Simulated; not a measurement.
# V_F in LiF (Fm-3m), charge 0, part 2 of 2

Wanted: the geometry of V_F at charge 0 in LiF (Fm-3m), and the states that it brings. We take a cell of 54 host atoms with 1 F taken out.

Plane-wave PAW DFT, PBEsol; relaxation and single points of a defect supercell.

So far: The starting structure; Geometry, PBEsol.

## (3) Single point

Level of this step: plane-wave PAW DFT, PBEsol; single point of a neutral defect supercell on the structure relaxed with PBEsol; PAW set soft_1.

The relaxed structure is kept and the sampling changed to a 2×2×2 shifted mesh. This run also reports how far each state near the gap is spread, and the spin density at the nuclei.

The sampling is now a 2×2×2 shifted mesh.

q0_M1.point/input.yaml

```yaml
crystal:
  checkpoint: "../q0_M1.relax.run"
  host: checkpoint
basis:
  ecutwfc: 420
  xc_grid: 2
hamiltonian:
  xc: pbesol
  pseudopotentials: { kind: paw, paw: { folder: soft_1 }, xc_functional: pbe }
kpoints:
  mp_grid: { grid: [2, 2, 2], shift: [0.5, 0.5, 0.5] }
magnetization:
  spin_polarized: true
  initial_magnetization: 1
  spin_locking: { lock_magnetization: hard }
scf:
  occupations: { method: fermi_dirac, width: 0.01 }
  max_iter: 80
output:
  forces: true
  eigenvalues: true
  charged_corrections:
    epsilon: 2.09
    static_epsilon: 9.46
    defect_position: [0.5, 0.5, 0.5]
  eigenstates: { localisation: true }
  populations: true
  efg: {}
checkpoint:
  read: "../q0_M1.relax.run"
  write: "../q0_M1.point.run"
  compress: false
  write_wavefunctions: false
  write_every: 100000
```

The run is started by

```bash
dft run input.yaml --threads 4 --pin off --max-ram 7536MiB --backend cpu --events-out ev --progress --plain --runs-dir out
```

Numbers of over 12 decimals in the logs are rounded to 6 here.

The program printed:

```text
[...]
crystal.checkpoint: the structure is that of <dir>, a `relax` run, at its step 4: its result, under pbesol at a charge of 0 e; 53 atoms read, 0 with a starting moment; crystal.structure_sha256 for this input is
[...]
Crystal: 53 atoms, lattice volume = 453.969 Å³
Basis set: ecut = 420 eV, 8801 PW (Γ), exchange–correlation on 120×120×120 points (8 copies of the dense FFT grid, shifted against one another)
Bands: 185, of which v1, the nominal top of the filled ones, is band 132 counted from 1 (131 counted from 0)
Symmetry: 1 space group operations
[...]
k-points: 4 of 8 (time reversal used)
[...]
Starting moments: Σ|m| = 1 μB on 53 of 53 sites; this step starts from the density that it was given
[...]
SCF iter   8: F=-26372.375867 eV  HF=-26372.375867 eV  |F-HF|=2.07e-10  |Δ(HF+E_count)|=   4.34e-9  Δρ=1.65e-7 (↑1.54e-7 ↓1.65e-7)  dr2=2.99e-10  dr2_m=4.60e-12  M=1.000 μB ∫|m|=1.010 μB  ethr=1.91e-12  ⟨swp⟩=3.0  Hψ=3182  notcnv=0
SCF 1 converged in 8 iterations: F = -26372.375867 eV  dr2 = 2.99e-10
[...]
SCF converged after 8 iterations
Stability checked in part: among states of this total moment the steps that led to this state did not find it unstable. No probe was made; neither looks for a lower state of another moment (fixed_total_moment; see scf.lower_state_search)
Magnetization: 1.0000 μB (132.0000 up, 131.0000 down)
Absolute magnetization: 1.0096 μB (∫|ρ↑−ρ↓|, with the PAW one-centre terms)
[...]
Per-site moments (μB) at R_I (Å): [(9.2577485266128e-6, 0.835945), (0.000193625, 0.836848), (0.000322565, 0.832027), [... 50 left out ...]
Free energy (F): -26372.375867 eV
[...]
Internal energy: -26372.375867 eV  (E = F + TS)
E sigma→0 (E₀):  -26372.375867 eV
Fermi energy:    7.232871 (↑ 8.006897, ↓ 4.220912) eV
[...]
--- Forces (eV/Å), atoms counted from 1 ---
  atom   1  Li     0.00320021    -0.00260082     0.00583976
  atom   2  F      0.00451298    -0.00462142    -0.00140721
  [... 7 atoms left out ...]
  atom  10  F     -0.00010426    -0.00489950    -0.01701317
  [... 1 atom left out ...]
  atom  12  F      0.00721795    -0.00642928    -0.00792826
  [... 3 atoms left out ...]
  atom  16  F      0.00378407    -0.01113264    -0.00323492
  [... 7 atoms left out ...]
  atom  24  F     -0.00400992     0.00209974    -0.01078177
  [... 3 atoms left out ...]
  atom  28  Li     0.00038186     0.00264768     0.02033871
  [... 3 atoms left out ...]
  atom  32  Li    -0.00165091     0.02142718     0.00673965
  [... 1 atom left out ...]
  atom  34  Li    -0.01609564    -0.00130981     0.00325708
  [... 9 atoms left out ...]
  atom  44  Li     0.01875843    -0.00464000     0.00188474
  [... 1 atom left out ...]
  atom  46  Li    -0.00227155    -0.01130115    -0.00227592
  [... 3 atoms left out ...]
  atom  50  Li    -0.00180359    -0.00826018    -0.02135920
  [... 3 atoms left out ...]
  max |Σ_I F_I| component: 3.38e-7 eV/Å
--- PAW observables at the nuclei: V_zz in 10²¹ V/m², potentials from the cell's mean, atoms counted from 1 ---
  [... 18 lines on atoms farther from the defect left out ...]
  atom  10  F  V_zz =    +0.140117   η = 0.1676   by run symmetry: allowed
            electrostatic potential = -734.205711 V   contact ρ = 3115.200505 e/Å³   contact ρ_s (e/Å³): all electrons +0.217455, valence +0.238462
  [... 2 lines on atoms farther from the defect left out ...]
  atom  12  F  V_zz =    +0.135376   η = 0.0991   by run symmetry: allowed
[...]
atom  16  F  V_zz =    +0.132259   η = 0.0371   by run symmetry: allowed
[...]
atom  24  F  V_zz =    +0.136616   η = 0.0984   by run symmetry: allowed
[...]
atom  28  Li V_zz =    -0.016244   η = 0.0717   by run symmetry: allowed
[...]
atom  32  Li V_zz =    -0.015077   η = 0.1361   by run symmetry: allowed
[...]
atom  34  Li V_zz =    -0.015824   η = 0.1258   by run symmetry: allowed
[...]
atom  44  Li V_zz =    -0.016236   η = 0.0807   by run symmetry: allowed
[...]
atom  46  Li V_zz =    -0.016025   η = 0.0760   by run symmetry: allowed
[...]
atom  50  Li V_zz =    -0.014438   η = 0.1392   by run symmetry: allowed
[...]
--- Band table (eV; the first three rows and the last of 8) ---
[...]
[... further k-points left out ...]
--- Löwdin populations: 53 sites ---
  site symbol       q [e]    m [muB]
     0     Li      2.2212     0.0006
     1      F      7.7191     0.0004
  [... 7 atoms left out ...]
     9      F      7.7218     0.0091
  [... 1 atom left out ...]
    11      F      7.7218     0.0092
  [... 3 atoms left out ...]
    15      F      7.7219     0.0092
  [... 7 atoms left out ...]
    23      F      7.7218     0.0092
  [... 3 atoms left out ...]
    27     Li      2.2979     0.1028
  [... 3 atoms left out ...]
    31     Li      2.2975     0.1023
  [... 1 atom left out ...]
    33     Li      2.2979     0.1028
  [... 9 atoms left out ...]
    43     Li      2.2978     0.1027
  [... 1 atom left out ...]
    45     Li      2.2983     0.1032
  [... 3 atoms left out ...]
    49     Li      2.2976     0.1024
  [... 3 atoms left out ...]
  spilling = 0.006766 (of n_electrons = 263.000000)
```

Wall time 20 s (4 threads of AMD EPYC 9R45 (Zen 5), shared host); peak memory 2 GiB.

Under PBEsol at a 2×2×2 shifted mesh the largest force component on this structure is 0.02 eV/Å.

From eigenstates.tsv, first k-point; energies on the run's zero. The participation number counts the atoms that a state is spread over, of 53; bands count from 0.

```tsv
spin	band	energy (eV)	occupation	participation	largest share on	share
down	125	0.290	1.00	17.6	F4	0.10
down	126	0.310	1.00	23.2	F16	0.06
down	127	0.333	1.00	21.6	F53	0.08
down	128	0.334	1.00	21.2	F2	0.08
down	129	0.414	1.00	26.3	F8	0.05
down	130	0.415	1.00	26.1	F20	0.05
down	131	8.014	0.00	12.6	Li46	0.11
down	132	9.675	0.00	47.8	Li1	0.03
down	133	10.446	0.00	51.1	Li28	0.02
down	134	10.812	0.00	42.9	Li46	0.04
down	135	10.814	0.00	42.9	F43	0.04
up	126	0.300	1.00	23.7	F16	0.06
up	127	0.325	1.00	22.2	F53	0.08
up	128	0.326	1.00	21.7	F2	0.08
up	129	0.409	1.00	26.0	F8	0.05
up	130	0.410	1.00	25.8	F20	0.05
up	131	6.338	1.00	9.9	Li46	0.13
up	132	9.562	0.00	49.9	Li1	0.03
up	133	10.293	0.00	43.6	Li28	0.04
up	134	10.576	0.00	29.2	Li46	0.07
up	135	10.579	0.00	29.3	Li28	0.07
up	136	10.898	0.00	47.9	F53	0.04
```

Under PBEsol at the first k-point of a 2×2×2 shifted mesh, the highest filled state is spin up, spread over 10 of 53 atoms, and the lowest empty one, 1.68 eV above it, is spin down, spread over 13 of 53 atoms.

Löwdin populations of the atoms near the centre, and their excess over far atoms of the same element, which can also hold differences between inequivalent host sites (the log counts sites from 0):

```tsv
atom	distance from the centre (Å)	electrons	excess
Li28	2.09	2.298	0.075
Li34	2.09	2.298	0.075
Li32	2.09	2.297	0.074
Li46	2.09	2.298	0.075
Li44	2.10	2.298	0.075
Li50	2.10	2.298	0.074
F12	2.88	7.722	0.002
F10	2.88	7.722	0.002
```

The atoms' spheres hold 0.19 of the 1 μB, none over 0.02 μB.

Contact couplings A = (2/3) μ0 ge μB gN μN ρs / (2S h), for each element's most abundant magnetic isotope:

```tsv
atom	isotope	distance from the centre (Å)	contact spin density (e/Å³)	A (MHz)
F24	19F	2.89	0.218	136.0
F22	19F	2.89	0.218	136.0
F33	19F	2.89	0.218	135.8
F29	19F	2.89	0.218	135.7
F10	19F	2.88	0.217	135.6
F16	19F	2.88	0.217	135.3
F26	19F	2.89	0.217	135.3
F12	19F	2.88	0.217	135.3
F45	19F	2.90	0.217	135.2
F39	19F	2.90	0.217	135.1
```

From the caveats of place-levels on the PBEsol run of this state at a 2×2×2 shifted mesh, each cut to its opening words:

- charge 0 (1 μB): its alignment with the host at atomic sites is doubtful: the cell is too small to show whether the defect's potential has decayed: take a larger one

## (4) Outcome

| Quantity | Value |
| --- | --- |
| charge | 0 |
| total moment | 1.00 μB, locked in the input |
| energy gained in the first finished relaxation of this state as set up | 0.29 eV, from the randomly displaced start |
| largest displacement from the ideal sites | 0.06 Å |
| atoms nearest to the centre | Li 2.09, Li 2.09, Li 2.09, Li 2.09, Li 2.10, Li 2.10 Å |
| highest filled state at the first k-point | spin up, spread over 10 of 53 atoms |
| lowest empty state at the first k-point | 1.68 eV above it, spin down, spread over 13 of 53 atoms |
| largest contact hyperfine coupling | 136 MHz (19F, F24) |

**Reading.** At charge 0 the cell relaxes by 0.29 eV from its start (a figure that depends in part on that start) in its first finished relaxation; after the last one (PBEsol) atoms stand up to 0.06 Å from the ideal sites; at the first k-point the highest filled state is spread over 10 of 53 atoms and the lowest empty one lies 1.68 eV above it. place-levels (PBEsol) holds charge 0 at 1 μB, and puts (+1/0) at 6.01 eV and (0/−1) at 7.35 eV above the valence top, with a gap of 8.67 eV. The energy fell by 0.294 eV from the randomly displaced start; against the sites as typed, Li32 ends farthest off, by 0.06 Å, once the mean shift is taken out. Keep in mind: the images are only 8.6 Å apart; PBEsol makes the gap too small and tends to spread out bound carriers.

[Logs are printed without paths, hosts, clocks, repeated set-up lines and the standing remarks that a program may print on its own settings, such as how far it seeks lower states.]

[Hosts, paths, dates, database ids (printed as entryN), source tags and the programs' standing remarks are cut or masked in the printed files.]

[A defect's name tells the site on which it was built; relaxed atoms can leave that site.]

[For some hosts the program warned that the k-mesh of the response run may be too coarse for force constants and the static dielectric constant; such warnings are not shown here.]
